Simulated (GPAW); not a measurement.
**Dielectric function and optical constants of SnTe**

Aim: the dielectric function of SnTe, and the optical constants that follow from it. The cell comes from an older database entry, whose edges can differ from later determinations, mostly by under a per cent.

Calculated with GPAW 26.7.0; DFT, PBE, plane-wave PAW (GPAW data sets), scalar-relativistic, RPA, optical limit.

The database entry behind the starting cell differs from later determinations by our own check (about 0.3 % short), so it need not match the best structure at ambient conditions.

## 1. The starting structure

The structure is cubic, space group Fm-3m (No. 225). The conventional cell has a = 6.302 Å, b = 6.302 Å, c = 6.302 Å, α = 90.00°, β = 90.00°, γ = 90.00°. Nearest to Te lie 6 Sn at 3.15 Å. Nearest to Sn lie 6 Te at 3.15 Å. Farther neighbours and most contacts between anions are not listed.

## 2. Ground state

The self-consistent density comes first; it also tells whether there is a gap, which decides the occupations and the need for a Drude term.

This step: DFT, PBE, plane-wave PAW (GPAW data sets), scalar-relativistic, ground state (GPAW 26.7.0).

Input file gs.py:

```python
from ase import Atoms
from ase.dft.bandgap import bandgap
from gpaw import GPAW, PW, FermiDirac

atoms = Atoms(['Te', 'Sn'],
              cell=[[0.000000000000, 3.150850000000, 3.150850000000],
                    [3.150850000000, 0.000000000000, 3.150850000000],
                    [3.150850000000, 3.150850000000, 0.000000000000]],
              scaled_positions=[[0.500000000000, 0.500000000000, 0.500000000000],
                                [0.000000000000, 0.000000000000, 0.000000000000]],
              pbc=[True, True, True])
atoms.calc = GPAW(mode=PW(500), xc='PBE', kpts={'size': (6, 6, 6), 'gamma': True},
                  occupations=FermiDirac(0.05), maxiter=150, txt='gs.txt')
print('energy (eV)', atoms.get_potential_energy())
print('Fermi level (eV)', atoms.calc.get_fermi_level())
print('valence electrons', atoms.calc.get_number_of_electrons())
print('gap (eV)', bandgap(atoms.calc, output=None)[0])
print('direct gap (eV)', bandgap(atoms.calc, direct=True, output=None)[0])
atoms.calc.write('gs.gpw')
```

Started as:

```console
$ OMP_NUM_THREADS=1 python gs.py
```

Numbers of over 12 decimals in the logs are rounded to 6 here.

The log of the run:

```text
__  _  _
 | _ |_)|_||  |
 |__||  | ||/\| - 26.7.0

Versions:
  Python: 3.12.14
  ASE:    3.29.0
  Numpy:  2.5.5
  Scipy:  1.18.1
  Libxc:  7.0.0

Input parameters:
  mode=PW(ecut=500.0),
  kpts=MonkhorstPack(size=(6, 6, 6), gamma=True),
  maxiter=150,
  occupations=Occupations(name='fermi-dirac', width=0.05, fixmagmom=False),
  xc=XC(name='PBE')

Diagonalizing LCAO Hamiltonian
Converting LCAO to pw mode

                 Te

       Sn

Atoms  # Å, Bohr magnetons
|   | symbol |        x |        y |        z |    initial magnetic moments |
| 0 |     Te | 3.150850 | 3.150850 | 3.150850 | ( 0.0000,  0.0000,  0.0000) |
| 1 |     Sn | 0.000000 | 0.000000 | 0.000000 | ( 0.0000,  0.0000,  0.0000) |

Unit cell  # Å
| periodic |        x |        y |        z |  lengths |    angles |
|      yes | 0.000000 | 3.150850 | 3.150850 | 4.455975 | 60.000000 |
|      yes | 3.150850 | 0.000000 | 3.150850 | 4.455975 | 60.000000 |
|      yes | 3.150850 | 3.150850 | 0.000000 | 4.455975 | 60.000000 |

Number of symmetries: 48
Symmetry operations  # r_c * U_cc + t_c -> r_c
|    | kind |            matrix            |
|  0 |  σ   |  1, 0, 0,  1, 0,-1,  1,-1, 0 |
|  1 |  C2  |  1, 0, 0,  1,-1, 0,  1, 0,-1 |
|  2 |  E   |  1, 0, 0,  0, 1, 0,  0, 0, 1 |
|  3 |  σ   |  1, 0, 0,  0, 0, 1,  0, 1, 0 |
|  4 |  C4  |  1, 0,-1,  1, 0, 0,  1,-1, 0 |
|  5 |  S6  |  1, 0,-1,  1,-1, 0,  1, 0, 0 |
|  6 |  σ   |  1, 0,-1,  0, 1,-1,  0, 0,-1 |
|  7 |  C3  |  1, 0,-1,  0, 0,-1,  0, 1,-1 |
|  8 |  S6  |  1,-1, 0,  1, 0, 0,  1, 0,-1 |
|  9 |  C4  |  1,-1, 0,  1, 0,-1,  1, 0, 0 |
| 10 |  C3  |  1,-1, 0,  0,-1, 1,  0,-1, 0 |
| 11 |  σ   |  1,-1, 0,  0,-1, 0,  0,-1, 1 |
| 12 |  σ   |  0, 1, 0,  1, 0, 0,  0, 0, 1 |
| 13 |  C4  |  0, 1, 0,  0, 1,-1, -1, 1, 0 |
| 14 |  C3  |  0, 1, 0,  0, 0, 1,  1, 0, 0 |
| 15 |  S6  |  0, 1, 0, -1, 1, 0,  0, 1,-1 |
| 16 |  C2  |  0, 1,-1,  1, 0,-1,  0, 0,-1 |
| 17 |  σ   |  0, 1,-1,  0, 1, 0, -1, 1, 0 |
| 18 |  S4  |  0, 1,-1,  0, 0,-1,  1, 0,-1 |
| 19 |  C4  |  0, 1,-1, -1, 1, 0,  0, 1, 0 |
| 20 |  C3  |  0, 0, 1,  1, 0, 0,  0, 1, 0 |
| 21 |  σ   |  0, 0, 1,  0, 1, 0,  1, 0, 0 |
| 22 |  S6  |  0, 0, 1,  0,-1, 1, -1, 0, 1 |
| 23 |  C4  |  0, 0, 1, -1, 0, 1,  0,-1, 1 |
| 24 |  S4  |  0, 0,-1,  1, 0,-1,  0, 1,-1 |
| 25 |  C3  |  0, 0,-1,  0, 1,-1,  1, 0,-1 |
| 26 |  C2  |  0, 0,-1,  0,-1, 0, -1, 0, 0 |
| 27 |  S6  |  0, 0,-1, -1, 0, 0,  0,-1, 0 |
| 28 |  S4  |  0,-1, 1,  1,-1, 0,  0,-1, 0 |
| 29 |  C4  |  0,-1, 1,  0, 0, 1, -1, 0, 1 |
| 30 |  C2  |  0,-1, 1,  0,-1, 0,  1,-1, 0 |
| 31 |  σ   |  0,-1, 1, -1, 0, 1,  0, 0, 1 |
| 32 |  C3  |  0,-1, 0,  1,-1, 0,  0,-1, 1 |
| 33 |  S6  |  0,-1, 0,  0, 0,-1, -1, 0, 0 |
| 34 |  S4  |  0,-1, 0,  0,-1, 1,  1,-1, 0 |
| 35 |  C2  |  0,-1, 0, -1, 0, 0,  0, 0,-1 |
| 36 |  C2  | -1, 1, 0,  0, 1, 0,  0, 1,-1 |
| 37 |  S6  | -1, 1, 0,  0, 1,-1,  0, 1, 0 |
| 38 |  S4  | -1, 1, 0, -1, 0, 1, -1, 0, 0 |
| 39 |  C3  | -1, 1, 0, -1, 0, 0, -1, 0, 1 |
| 40 |  S6  | -1, 0, 1,  0, 0, 1,  0,-1, 1 |
| 41 |  C2  | -1, 0, 1,  0,-1, 1,  0, 0, 1 |
| 42 |  C3  | -1, 0, 1, -1, 1, 0, -1, 0, 0 |
| 43 |  S4  | -1, 0, 1, -1, 0, 0, -1, 1, 0 |
| 44 |  C2  | -1, 0, 0,  0, 0,-1,  0,-1, 0 |
| 45 |  i   | -1, 0, 0,  0,-1, 0,  0, 0,-1 |
| 46 |  σ   | -1, 0, 0, -1, 1, 0, -1, 0, 1 |
| 47 |  C2  | -1, 0, 0, -1, 0, 1, -1, 1, 0 |

BZ-sampling:
  Number of BZ points: 216
  Number of IBZ points: 16

  Monkhorst-Pack size: [6, 6, 6]
  Monkhorst-Pack shift: [0.083333, 0.083333, 0.083333]

K-points  # in reciprocal-cell coordinates
|     |                                coordinates |     weight |
|   0 | (  0.00000000,   0.00000000,   0.00000000) | 0.00462963 |
|   1 | (  0.16666667,   0.16666667,   0.00000000) | 0.02777778 |
|   2 | (  0.16666667,   0.16666667,   0.16666667) | 0.03703704 |
|   3 | (  0.33333333,   0.16666667,   0.16666667) | 0.05555556 |
|   4 | (  0.33333333,   0.33333333,  -0.33333333) | 0.05555556 |
|   5 | (  0.33333333,   0.33333333,   0.00000000) | 0.02777778 |
|   6 | (  0.33333333,   0.33333333,   0.16666667) | 0.11111111 |
|   7 | (  0.33333333,   0.33333333,   0.33333333) | 0.03703704 |
|   8 | (  0.50000000,   0.33333333,  -0.33333333) | 0.11111111 |
|   9 | (  0.50000000,   0.33333333,  -0.16666667) | 0.05555556 |
| ... |                                            |            |
|  15 | (  0.50000000,   0.50000000,   0.50000000) | 0.01851852 |

Plane wave coefficients: 1639
Cutoff: 500.0 eV

Spin-components: 1 (collinear spins)
Bands:           13
Projectors:      11
Spin-degeneracy: 2
Datatype:        complex128

Parallelization:
  kpt:    1
  domain: 1
  band:   1

Density:
  Valence electrons: 20.0
  Components: 1
  Grid points: [24 24 24]
  Charge: 0.0  # |e|

Potential:
  Grid points: [24 24 24]

species:
  Te:
    name:    Tellurium
    id:
    Z:       52.0
    valence: 6
    core:    46
    charge:  0.0  # [|e|]
    compensation charges:
      type: gauss
      rc: 0.36  # [Å]
      lmax: 2
    cutoffs:
      filter: 2.09  # [Å]
      core: 3.17  # [Å]
    projectors
    | kind |    occ | energy [eV] | rcut [Å] |
    |   5s |  2.000 |     -15.089 |    1.180 |
    |   5p |  4.000 |      -5.955 |    1.196 |
    |    s |        |      12.123 |    1.180 |
    |    p |        |      21.256 |    1.196 |
    |    d |        |       0.000 |    1.238 |

    Using partial waves for Te as LCAO basis

  Sn:
    name:    Tin
    id:
    Z:       50.0
    valence: 14
    core:    36
    charge:  0.0  # [|e|]
    compensation charges:
      type: gauss
      rc: 0.38  # [Å]
      lmax: 2
    cutoffs:
      filter: 2.23  # [Å]
      core: 2.35  # [Å]
    projectors
    | kind |    occ | energy [eV] | rcut [Å] |
    |   5s |  2.000 |     -10.538 |    1.201 |
    |   5p |  2.000 |      -3.696 |    1.270 |
    |   4d | 10.000 |     -25.845 |    1.185 |
    |    s |        |      16.674 |    1.201 |
    |    p |        |      23.515 |    1.270 |
    |    d |        |       1.367 |    1.185 |

    Using partial waves for Sn as LCAO basis

Reference energy: -352801.376741  # eV

eigensolver:
  PPCG
  Converge bands: occupied
  niter=2

density mixing:
  MSR1-Mixer
  Pratt-step length: 0.05
  Maximum mixing coefficient: 0.75
  Old densities: 10
  SVD Regularization: 0.005
  Good broyden scale: 1.0
  Trust region scale: 1.0
  Backstep threshold: 4.0
  History deletion threshold: 6.0
  Fourier metric: weight=20.0, sigma=0.015

occupation numbers:
  Fermi-Dirac:
    width: 0.0500  # eV

poisson solver:
  ecut: 4000.0  # eV

xc functional:
  name: PBE with 2 nearest neighbor stencil

convergence criteria:
- Maximum [total energy] change in last 3 cyles: 0.0005 eV / valence electron
- Maximum integral of absolute [dens]ity change: 0.0001 electrons / valence electron
- Maximum integral of absolute [eigenst]ate change: 4e-08 eV^2 / valence electron
maximum number of iterations: 150

SCF iterations
|iter     |      energy | eigst |  dens |
|iter:   1||   -7.834249 | -0.03 |       |
|iter:   2||   -7.829847 | -2.11 | -1.48 |
|iter:   3||   -7.799428 | -2.46 | -1.52 |
|iter:   4||   -7.800948 | -3.85 | -2.05 |
|iter:   5||   -7.801243c| -4.53 | -2.53 |
|iter:   6||   -7.801257c| -5.86 | -3.22 |
|iter:   7||   -7.801258c| -7.06 | -4.03c|
|iter:   8||   -7.801258c| -7.74c| -4.64c|

Converged in 8 steps
SCF loop duration: 4.577 s (0.572 s/step)
Energy contributions relative to reference atoms: (reference = -352801.376741)

Energy contributions:
  Kinetic:          14.877807
  Coulomb:         -14.944621
  Zero:              0.161271
  External:          0.000000
  Xc:               -7.894623
  Entropy:          -0.002185
  Spinorbit:         0.000000
  ----------------------------
  Free energy:      -7.802350
  Extrapolated:     -7.801258

dipole moment: (-21.373445, -21.373445, -21.373445)  # |e|*Ang

Fermi level: 6.521
Eigenvalues  # (at kpt = [0.000, 0.000, 0.000])
| band index |      eig [eV] | occ [0-2] |
|          0 |       -15.439 |     2.000 |
|        ... |               |           |
|          2 |       -15.431 |     2.000 |
|          3 |       -15.431 |     2.000 |
|          4 |       -15.431 |     2.000 |
|          5 |        -6.329 |     2.000 |
|          6 |         1.800 |     2.000 |
|          7 |         4.306 |     2.000 |
|          8 |         4.306 |     2.000 |
|          9 |         4.306 |     2.000 |
|         10 |         9.802 |     0.000 |
|         11 |         9.802 |     0.000 |
|         12 |         9.802 |     0.000 |

Gap: 0.107 eV
Transition (v -> c):
  (s=0, k=15, n=9, [0.50, 0.50, 0.50]) -> (s=0, k=15, n=10, [0.50, 0.50, 0.50])
No difference between direct/indirect transitions

--- standard output ---
energy (eV) -7.801258
Fermi level (eV) 6.520670
valence electrons 20.0
gap (eV) 0.106524
direct gap (eV) 0.106524
```

It took 6 s on 1 thread of Arm Neoverse V2, shared host; peak memory 0.14 GiB.

This step gave:

| Property | Result |
| --- | --- |
| energy | -7.801 eV |
| Fermi energy | 6.521 eV |
| electrons | 20 |

The gap, 0.11 eV, is so small that the occupations stay smeared, and the carriers that the smearing makes get a Drude term.

## 3. Bands for the response

The response needs many more empty bands than the density does.

This step: DFT, PBE, plane-wave PAW (GPAW data sets), scalar-relativistic, bands at fixed density (GPAW 26.7.0).

Input file nscf.py:

```python
from ase.dft.bandgap import bandgap
from gpaw import GPAW, FermiDirac

calc = GPAW('gs.gpw').fixed_density(kpts={'size': (10, 10, 10), 'gamma': True}, nbands=47, convergence={'bands': 41},
                                    occupations=FermiDirac(0.05), txt='nscf.txt')
print('gap (eV)', bandgap(calc, output=None)[0])
print('direct gap (eV)', bandgap(calc, direct=True, output=None)[0])
print('top band over the Fermi level (eV)', min(calc.get_eigenvalues(kpt=k)[40] for k in range(len(calc.get_ibz_k_points()))) - calc.get_fermi_level())
calc.write('full.gpw', mode='all')
```

Started as:

```console
$ OMP_NUM_THREADS=1 python nscf.py
```

The log of the run:

```text
Diagonalizing LCAO Hamiltonian
Converting LCAO to pw mode
convergence criteria:
- Maximum integral of absolute [eigenst]ate change: 4e-08 eV^2 / valence electron
maximum number of iterations: 150

SCF iterations
|iter     |      energy | eigst |  dens |
|iter:   1||             | +3.70 |       |
|iter:   2||             | +2.30 |       |
|iter:   3||             | +1.41 |       |
|iter:   4||             | +0.40 |       |
|iter:   5||             | -0.42 |       |
|iter:   6||             | -1.21 |       |
|iter:   7||             | -1.99 |       |
|iter:   8||             | -2.79 |       |
|iter:   9||             | -3.56 |       |
|iter:  10||             | -4.36 |       |
|iter:  11||             | -5.12 |       |
|iter:  12||             | -5.92 |       |
|iter:  13||             | -6.65 |       |
|iter:  14||             | -7.26 |       |
|iter:  15||             | -7.76c|       |
SCF steps: 15
  __  _  _
 | _ |_)|_||  |
 |__||  | ||/\| - 26.7.0

Versions:
  Python: 3.12.14
  ASE:    3.29.0
  Numpy:  2.5.5
  Scipy:  1.18.1
  Libxc:  7.0.0

Input parameters:
  mode=PW(ecut=500.0),
  convergence={'bands': 41},
  gpts=array([24, 24, 24]),
  kpts=MonkhorstPack(size=(10, 10, 10), gamma=True),
  maxiter=150,
  nbands=47,
  occupations=Occupations(name='fermi-dirac', width=0.05, fixmagmom=False),
  parallel={},
  xc=XC(name='PBE')

--- standard output ---
gap (eV) 0.106524
direct gap (eV) 0.106524
top band over the Fermi level (eV) 27.641712
```

It took 80 s on 1 thread; peak memory 0.22 GiB.

(Continued in part 2 of 2.)

[Machine, clock and banner lines and Python warnings are left out of the logs.]

[Logs are printed without paths, hosts, clocks, repeated set-up lines and the standing remarks that a program may print on its own settings, such as how far it seeks lower states.]

[Hosts, paths, dates, database ids (printed as entryN), source tags and the programs' standing remarks are cut or masked in the printed files.]
